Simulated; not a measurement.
# C (Fd-3m): Pt_C, q = +1, part 2 of 2

Aim: the structure, spin and electronic states of Pt_C in C (Fd-3m) with charge +1. The model is a cell of 128 host atoms with 1 C taken out and 1 Pt put in.

Plane-wave PAW DFT, PBEsol; relaxation and single points of a defect supercell at fixed charge in a uniform background.

So far: Starting point; Relaxing the atoms, PBEsol.

## Step 3: Levels and charges at this geometry

Level of this step: plane-wave PAW DFT, PBEsol; single point of a charged defect supercell on the structure relaxed with PBEsol; PAW set soft_1.

The relaxed structure is kept and the sampling changed to a 2×2×2 shifted mesh. This run also reports how far each state near the gap is spread, and the spin density at the nuclei.

The sampling is now a 2×2×2 shifted mesh.

Contents of qp1_M1.point/input.yaml:

```yaml
crystal:
  checkpoint: "../qp1_M1.relax.run"
  host: checkpoint
total_charge: 1
basis:
  ecutwfc: 420
  xc_grid: 2
hamiltonian:
  xc: pbesol
  pseudopotentials: { kind: paw, paw: { folder: soft_1 }, xc_functional: pbe }
kpoints:
  mp_grid: { grid: [2, 2, 2], shift: [0.5, 0.5, 0.5] }
magnetization:
  spin_polarized: true
  initial_magnetization: 1
  spin_locking: { lock_magnetization: hard }
scf:
  occupations: { method: fermi_dirac, width: 0.01 }
  max_iter: 80
output:
  forces: true
  eigenvalues: true
  charged_corrections:
    epsilon: 5.87
    static_epsilon: 5.87
    defect_position: [0.5, 0.5, 0.5]
  eigenstates: { localisation: true }
  populations: true
  efg: {}
  band_densities: [{ bands: [v1, v1] }, { bands: [c1, c1] }]
  write_density: true
  write_potential: true
  volumetric_format: npy
checkpoint:
  read: "../qp1_M1.relax.run"
  write: "../qp1_M1.point.run"
  compress: false
  write_wavefunctions: false
  write_every: 100000
```

Command:

```bash
> dft run input.yaml --threads 4 --pin off --max-ram 7536MiB --backend cpu --events-out ev --progress --plain --runs-dir out
```

Numbers of over 12 decimals in the logs are rounded to 6 here.

Output:

```text
[...]
crystal.checkpoint: the structure is that of <dir>, a `relax` run, at its step 11: its result, under pbesol at a charge of 1 e; 128 atoms read, 0 with a starting moment; crystal.structure_sha256 for this input is
Pt: output.efg is read without spin–orbit coupling, which moves field gradients at and beside such atoms by some per cent and up to a factor of two; PAW files take it under magnetization.noncollinear and magnetization.spin_orbit
[...]
Crystal: 128 atoms, lattice volume = 718.100 Å³
Basis set: ecut = 420 eV, 14163 PW (Γ), exchange–correlation on 144×144×144 points (8 copies of the dense FFT grid, shifted against one another)
Bands: 391, of which v1, the nominal top of the filled ones, is band 263 counted from 1 (262 counted from 0)
Symmetry: 1 space group operations
[...]
k-points: 4 of 8 (time reversal used)
[...]
Starting moments: Σ|m| = 1 μB on 128 of 128 sites; this step starts from the density that it was given
[...]
SCF iter   8: F=-43715.547030 eV  HF=-43715.547030 eV  |F-HF|=5.38e-10  |Δ(HF+E_count)|=   5.63e-9  Δρ=2.98e-7 (↑2.98e-7 ↓2.34e-7)  dr2=1.21e-9  dr2_m=1.75e-10  M=1.000 μB ∫|m|=1.070 μB  ethr=2.73e-12  ⟨swp⟩=7.0  Hψ=13188  notcnv=0
SCF 1 converged in 8 iterations: F = -43715.547030 eV  dr2 = 1.21e-9
[...]
SCF converged after 8 iterations
Stability checked in part: among states of this total moment the steps that led to this state did not find it unstable. No probe was made; neither looks for a lower state of another moment (fixed_total_moment; see scf.lower_state_search)
Magnetization: 1.0000 μB (263.0000 up, 262.0000 down)
Absolute magnetization: 1.0718 μB (∫|ρ↑−ρ↓|, with the PAW one-centre terms)
[...]
Per-site moments (μB) at R_I (Å): [(-4.2969613613508476e-5, 0.634032), (0.000168083, 0.633913), (8.115058116340946e-5, 0.633615), [... 125 left out ...]
Free energy (F): -43715.547030 eV
[...]
Internal energy: -43715.546850 eV  (E = F + TS)
E sigma→0 (E₀):  -43715.546940 eV
Entropy (-TS):   -0.000180 eV (-0.001 meV/atom)
Fermi energy:    15.942110 (↑ 15.942113, ↓ 14.846501) eV
[...]
--- Forces (eV/Å), atoms counted from 1 ---
  atom   1  C      0.03333867     0.03371236     0.03427379
  atom   2  C     -0.03583433    -0.03531513    -0.03405849
  [... 51 atoms left out ...]
  atom  54  C     -0.16873368     0.07510649     0.07516842
  [... 6 atoms left out ...]
  atom  61  C      0.12031059    -0.07531873    -0.15819589
  [... 16 atoms left out ...]
  atom  78  C      0.06202868    -0.16723090     0.05368786
  atom  79  C     -0.16050822     0.12478864    -0.08129650
  [... 4 atoms left out ...]
  atom  84  C      0.06017643     0.05016677    -0.16647136
  atom  85  Pt     0.15520501     0.15436614     0.15083472
  atom  86  C     -0.08267532    -0.10272020    -0.10359288
  [... 4 atoms left out ...]
  atom  91  C     -0.15950575    -0.08302106     0.12615119
  [... 17 atoms left out ...]
  atom 109  C     -0.08127818     0.12651964    -0.15786815
  [... 5 atoms left out ...]
  atom 115  C     -0.08231836    -0.15751767     0.12723279
  [... 13 atoms left out ...]
  max |Σ_I F_I| component: 4.17e-6 eV/Å
--- PAW observables at the nuclei: V_zz in 10²¹ V/m², potentials from the cell's mean, atoms counted from 1 ---
  [... 106 lines on atoms farther from the defect left out ...]
  atom  54  C  V_zz =    +1.341494   η = 0.3802   by run symmetry: allowed
            electrostatic potential = -419.636555 V   contact ρ = 860.938877 e/Å³   contact ρ_s (e/Å³): all electrons +0.008979, valence +0.039845
  [... 12 lines on atoms farther from the defect left out ...]
  atom  61  C  V_zz =    +0.375085   η = 0.5576   by run symmetry: allowed
[...]
atom  78  C  V_zz =    +1.286018   η = 0.4124   by run symmetry: allowed
[...]
atom  79  C  V_zz =    +0.374214   η = 0.5613   by run symmetry: allowed
[...]
atom  84  C  V_zz =    +1.280008   η = 0.4159   by run symmetry: allowed
[...]
atom  85  Pt V_zz =   -75.132080   η = 0.0090   by run symmetry: allowed
[...]
atom  86  C  V_zz =    -1.676989   η = 0.0108   by run symmetry: allowed
[...]
atom  91  C  V_zz =    +0.374318   η = 0.5620   by run symmetry: allowed
[...]
atom 109  C  V_zz =    +0.375740   η = 0.5699   by run symmetry: allowed
[...]
atom 115  C  V_zz =    +0.375702   η = 0.5708   by run symmetry: allowed
[...]
--- Charged-cell corrections in eV (Makov–Payne, q = +1.000 e, ε = 5.870) ---
[...]
E_corr1          = +0.395605  (monopole, q²α_M/2εL)
[...]
--- Band table (eV; the first three rows and the last of 8) ---
[...]
[... further k-points left out ...]
--- Löwdin populations: 128 sites ---
  site symbol       q [e]    m [muB]
     0      C      3.9823    -0.0001
     1      C      3.9819     0.0003
  [... 51 atoms left out ...]
    53      C      4.0534     0.0372
  [... 6 atoms left out ...]
    60      C      4.0056     0.0010
  [... 16 atoms left out ...]
    77      C      4.0563     0.0436
    78      C      4.0059     0.0011
  [... 4 atoms left out ...]
    83      C      4.0566     0.0443
    84     Pt     16.9277     0.1937
    85      C      4.1892     0.4056
  [... 4 atoms left out ...]
    90      C      4.0060     0.0010
  [... 17 atoms left out ...]
   108      C      4.0060     0.0007
  [... 5 atoms left out ...]
   114      C      4.0060     0.0007
  [... 13 atoms left out ...]
  spilling = 0.003346 (of n_electrons = 525.000000)
--- Band densities, each state counted as filled ---
  window                                       electrons  max residual (eV)  cut levels
  bands: [v1, v1]                    1.000000 + 1.000000             1.3e-4           0
  bands: [c1, c1]                    1.000000 + 1.000000             1.6e-4           0
```

Elapsed: 5.7 min, on 4 threads of Arm Neoverse V1, shared host; peak memory 5.7 GiB.

The column dr2 measures how far the density is from self-consistency, as an energy; F and HF (Harris–Foulkes) agree once it is small.

Under PBEsol at a 2×2×2 shifted mesh the largest force component on this structure is 0.17 eV/Å, so it isn't at rest in these settings.

From eigenstates.tsv, first k-point; energies on the run's zero. The participation number counts the atoms that a state is spread over, of 128; bands count from 0.

```csv
spin,band,energy (eV),occupation,participation,largest share on,share
down,256,12.368,1.00,103.6,C66,0.02
down,257,12.669,1.00,117.3,C4,0.01
down,258,12.670,1.00,117.3,C34,0.01
down,259,13.145,1.00,117.5,C2,0.01
down,260,13.618,1.00,116.7,C1,0.01
down,261,13.618,1.00,116.7,C1,0.01
down,262,16.280,0.00,8.4,C86,0.24
down,263,16.523,0.00,8.9,Pt85,0.24
down,264,16.532,0.00,8.9,Pt85,0.24
down,265,18.477,0.00,116.2,C109,0.01
down,266,18.478,0.00,116.0,C53,0.02
up,257,12.661,1.00,117.4,C4,0.01
up,258,12.662,1.00,117.4,C34,0.01
up,259,13.133,1.00,116.0,C2,0.01
up,260,13.611,1.00,116.5,C1,0.01
up,261,13.611,1.00,116.5,C1,0.01
up,262,15.822,1.00,8.2,C86,0.25
up,263,16.441,0.00,8.9,Pt85,0.24
up,264,16.444,0.00,8.9,Pt85,0.24
up,265,18.470,0.00,116.2,C109,0.01
up,266,18.471,0.00,116.0,C53,0.02
up,267,18.496,0.00,118.2,C128,0.02
```

Under PBEsol at the first k-point of a 2×2×2 shifted mesh, the highest filled state is spin up, spread over 8 of 128 atoms, and the lowest empty one, 0.46 eV above it, is spin down, spread over 8 of 128 atoms.

Valence electrons by atom (Löwdin), nearest atoms first, with the excess over far atoms of the same element, which can also hold differences between inequivalent host sites (the log counts sites from 0):

| atom | distance from the centre (Å) | electrons | excess |
| --- | --- | --- | --- |
| Pt85 | 0.09 | 16.928 | - |
| C84 | 1.82 | 4.057 | 0.074 |
| C54 | 1.82 | 4.053 | 0.071 |
| C78 | 1.82 | 4.056 | 0.074 |
| C86 | 1.95 | 4.189 | 0.207 |
| C91 | 2.56 | 4.006 | 0.024 |
| C115 | 2.56 | 4.006 | 0.024 |
| C61 | 2.56 | 4.006 | 0.023 |

The largest moments in the atoms' spheres: C86 0.16, Pt85 0.13, C84 0.02, C78 0.02, C88 0.02, C94 0.02 μB.

Isotropic hyperfine couplings from the contact spin densities (Fermi contact term with core polarisation, no dipolar part), the largest:

```csv
atom,isotope,distance from the centre (Å),contact spin density (e/Å³),A (MHz)
C88,13C,3.93,0.194,32.3
C94,13C,3.93,0.193,32.2
C118,13C,3.93,0.187,31.1
C86,13C,1.95,0.161,26.8
Pt85,195Pt,0.09,0.123,17.7
C82,13C,3.91,0.0787,13.1
C70,13C,3.91,0.0781,13.0
C22,13C,3.91,0.0727,12.1
C87,13C,2.59,-0.0658,-11.0
C93,13C,2.59,-0.0656,-10.9
```

Spin density in the ac plane at fractional y = 0.500, through the centre, with atoms of C and Pt within 0.45 Å of it.

Ten even steps from '_' (-0.01 e/Å³) to '@' (0.19 e/Å³), each cell a mean:
```
____________________________....________________________
________________________________________________________
________________________________________________________
____________________..______......______________________
____________________________........____________________
________________________________________________________
________________________________________________________
________________________....______..____________________
______________________........::......__________________
____________..____..__..::....::==::________....________
______..____....__......::--##++..--..______......______
________..____..____..::::::##@@::....______......____..
____________________..--++==::--......__________________
______________________..--==--..::....__________________
________________________..::::..______________..________
____________________________......______________________
________________________________________________________
____________________________......______________________
______________________________....______________________
____________________________..__________________________
______________________________..________________________
________________________________..______________________
________________________________________________________
________________________________________________________
```
Columns run along a (10.1 Å), rows up along c (10.1 Å). Atoms in or near the plane, at fractional coordinates: C at (0.00, 0.00), C at (0.00, 0.25), C at (0.00, 0.50), C at (0.00, 0.75), C at (0.25, 0.00), C at (0.25, 0.25), C at (0.24, 0.50), C at (0.24, 0.75), C at (0.50, 0.00), C at (0.50, 0.24), Pt at (0.50, 0.50), C at (0.50, 0.76), C at (0.75, 0.00), C at (0.75, 0.25) and more.

Electrostatic potential energy in the ac plane at fractional y = 0.500, through the centre, with atoms of C and Pt within 0.45 Å of it. With pseudopotentials it is smooth inside the atoms' cores, unlike the true potential.

Ten even steps from '_' (-50 eV) to '@' (14 eV), each cell a mean:
```
..--##@@@@%%==..--##@@@@%%==..--##@@@@%%==..::##@@@@%%==
##**%%@@@@@@@@##**%%@@@@@@@@##**%%@@@@@@@@##**%%@@@@@@@@
%%####@@@@@@@@@@####@@@@@@@@@@####@@@@@@@@@@####@@@@@@@@
%%**++##@@%%%%%%**++##@@%%%%%%**++**%%%%%%%%**++##@@%%%%
++##****%%++--++##****%%**--==##****%%**--++##****%%**--
__==%%%%%%++____==%%%%@@**..__--%%%%%%**..__==%%%%%%++..
..--##@@@@%%==..--%%@@@@@@++::--##@@@@%%==..::##@@@@%%==
##**%%@@@@@@%%####%%@@@@@@@@%%##%%@@@@@@@@##**%%@@@@@@@@
%%##%%@@@@@@@@%%##%%@@@@%%%%@@%%##%%@@@@@@@@####@@@@@@@@
%%**++##@@%%%%##**##%%##====**%%####%%%%%%%%##++**%%@@%%
++##****%%++--++####%%**..____--##%%%%**--==##****##**==
__==%%%%%%++__..++%%@@##::______--%%@@**::__--##%%%%**..
..--##@@@@%%--..--%%@@@@**..____..##@@@@++::::**@@@@%%==
##**%%@@@@@@%%##**%%@@@@@@##--::--##@@@@@@##**%%@@@@@@@@
@@##%%@@@@@@@@%%##%%@@@@@@@@%%####%%@@@@@@@@##%%@@@@@@@@
%%**++##@@@@@@%%**++##@@@@@@@@%%##%%@@@@@@%%**++##@@@@%%
++##****%%**--++##****%%**==**##****%%**==++##****%%**--
__==%%%%%%**..__==%%%%%%++....==####%%**..__==%%%%%%**..
..--##@@@@%%==..--##@@@@%%--..::##@@@@%%==..::##@@@@%%==
##**%%@@@@@@%%##**%%@@@@@@%%**++%%@@@@@@%%**++%%@@@@@@@@
@@####@@@@@@@@@@####@@@@@@@@%%##%%@@@@@@@@@@##%%@@@@@@@@
%%**++##@@@@%%%%**++##@@%%%%%%**++##@@@@%%%%**++##@@@@%%
++##****%%**--++##****%%**==++##****%%**==++##****%%**--
__==%%%%%%**..__==%%%%%%++..__==%%%%%%++..__==%%%%%%**..
```
Columns run along a (10.1 Å; values clipped at the 3rd and 97th percentile), rows up along c (10.1 Å). Atoms in or near the plane, at fractional coordinates: C at (0.00, 0.00), C at (0.00, 0.25), C at (0.00, 0.50), C at (0.00, 0.75), C at (0.25, 0.00), C at (0.25, 0.25), C at (0.24, 0.50), C at (0.24, 0.75), C at (0.50, 0.00), C at (0.50, 0.24), Pt at (0.50, 0.50), C at (0.50, 0.76), C at (0.75, 0.00), C at (0.75, 0.25) and more.

Valence density in the ac plane at fractional y = 0.500, through the centre, with atoms of C and Pt within 0.45 Å of it. It is the smooth field of the valence electrons, not physical close to the nuclei.

Values in units of 1e0 e/Å³, 13 rows by 16 columns, each cell a mean:
```
1.5 0.8 0.3 0.7 1.5 0.8 0.3 0.7 1.5 0.8 0.3 0.8 1.5 0.8 0.3 0.8
0.9 1.0 0.5 0.4 0.9 1.0 0.5 0.4 0.9 1.1 0.5 0.4 0.9 1.0 0.5 0.4
1.4 1.1 1.1 1.4 1.4 1.1 1.0 1.4 1.5 1.1 1.1 1.4 1.4 1.1 1.1 1.4
1.6 0.8 0.4 1.1 1.6 0.7 0.4 0.9 1.5 0.9 0.4 1.0 1.6 0.8 0.4 1.0
1.0 0.9 0.3 0.5 1.1 0.7 0.4 0.5 0.8 0.9 0.5 0.3 0.9 0.9 0.3 0.3
1.3 1.2 1.1 1.2 1.3 0.9 1.4 5.0 3.9 1.1 0.9 1.2 1.2 1.2 1.1 1.1
1.7 0.9 0.7 1.4 1.6 0.7 0.8 5.6 9.4 3.2 0.5 1.2 1.6 1.0 0.6 1.3
1.1 0.9 0.3 0.4 1.1 0.8 0.3 0.7 2.5 1.8 0.4 0.4 1.1 0.9 0.3 0.4
1.0 1.2 0.9 0.8 1.0 1.1 0.8 0.7 0.8 1.0 0.7 0.7 1.0 1.1 0.9 0.8
1.6 1.0 0.8 1.5 1.6 0.9 0.8 1.5 1.6 1.1 0.9 1.5 1.6 1.0 0.8 1.5
1.3 0.8 0.2 0.5 1.3 0.8 0.2 0.6 1.4 0.8 0.3 0.6 1.4 0.9 0.2 0.5
0.9 1.1 0.7 0.5 0.9 1.1 0.6 0.5 0.9 1.1 0.6 0.5 0.9 1.1 0.7 0.5
1.5 1.0 1.0 1.5 1.5 1.0 1.0 1.5 1.6 1.1 1.0 1.5 1.5 1.1 1.1 1.5
```
Columns run along a (10.1 Å), rows up along c (10.1 Å). Atoms in or near the plane, at fractional coordinates: C at (0.00, 0.00), C at (0.00, 0.25), C at (0.00, 0.50), C at (0.00, 0.75), C at (0.25, 0.00), C at (0.25, 0.25), C at (0.24, 0.50), C at (0.24, 0.75), C at (0.50, 0.00), C at (0.50, 0.24), Pt at (0.50, 0.50), C at (0.50, 0.76), C at (0.75, 0.00), C at (0.75, 0.25) and more.

## Step 4: What came out

| Item | Value |
| --- | --- |
| charge | +1 |
| total moment | 1.00 μB, locked in the input |
| energy gained in the first finished relaxation of this state as set up | 20.22 eV, from the randomly displaced start |
| largest displacement from the ideal sites | 0.41 Å |
| neighbours of Pt85 | C 1.85, C 1.85, C 1.86, C 1.86, C 2.52, C 2.52, C 2.52, C 2.56, C 2.56, C 2.56, C 2.56, C 2.56, C 2.56 Å |
| correction by place-levels, image charge and alignment (PBEsol) | 0.78 eV |
| move of Pt85 off its site | 0.09 Å |
| highest filled state at the first k-point | spin up, spread over 8 of 128 atoms |
| lowest empty state at the first k-point | 0.46 eV above it, spin down, spread over 8 of 128 atoms |

At charge +1 the cell relaxes by 20.22 eV from its start (a figure that depends in part on that start) in its first finished relaxation; after the last one (PBEsol) atoms stand up to 0.41 Å from the ideal sites; at the first k-point the highest filled state is spread over 8 of 128 atoms and the lowest empty one lies 0.46 eV above it. place-levels (PBEsol) holds charge +1 at 1 μB, and puts (+1/0) at 1.96 eV above the valence top, with a gap of 4.02 eV. The energy fell by 20.225 eV from the randomly displaced start; against the sites as typed, C86 ends farthest off, by 0.41 Å, once the mean shift is taken out. Against a neutral run at the same places, place-levels reads the difference in charge as narrow (1.24 Å where it is widest against the cell, wide from 1.42 Å); the carrier so read can be that of either run. What this leaves open: PBEsol makes the gap too small and tends to spread out bound carriers; spin–orbit coupling, which can matter with heavy atoms, is left out; force components of up to 0.17 eV/Å remain in a run at the final settings.

[Logs are printed without paths, hosts, clocks, repeated set-up lines and the standing remarks that a program may print on its own settings, such as how far it seeks lower states.]

[Hosts, paths, dates, database ids (printed as entryN), source tags and the programs' standing remarks are cut or masked in the printed files.]

[A defect's name tells the site on which it was built; relaxed atoms can leave that site.]

[For some hosts the program warned that the k-mesh of the response run may be too coarse for force constants and the static dielectric constant; such warnings are not shown here.]
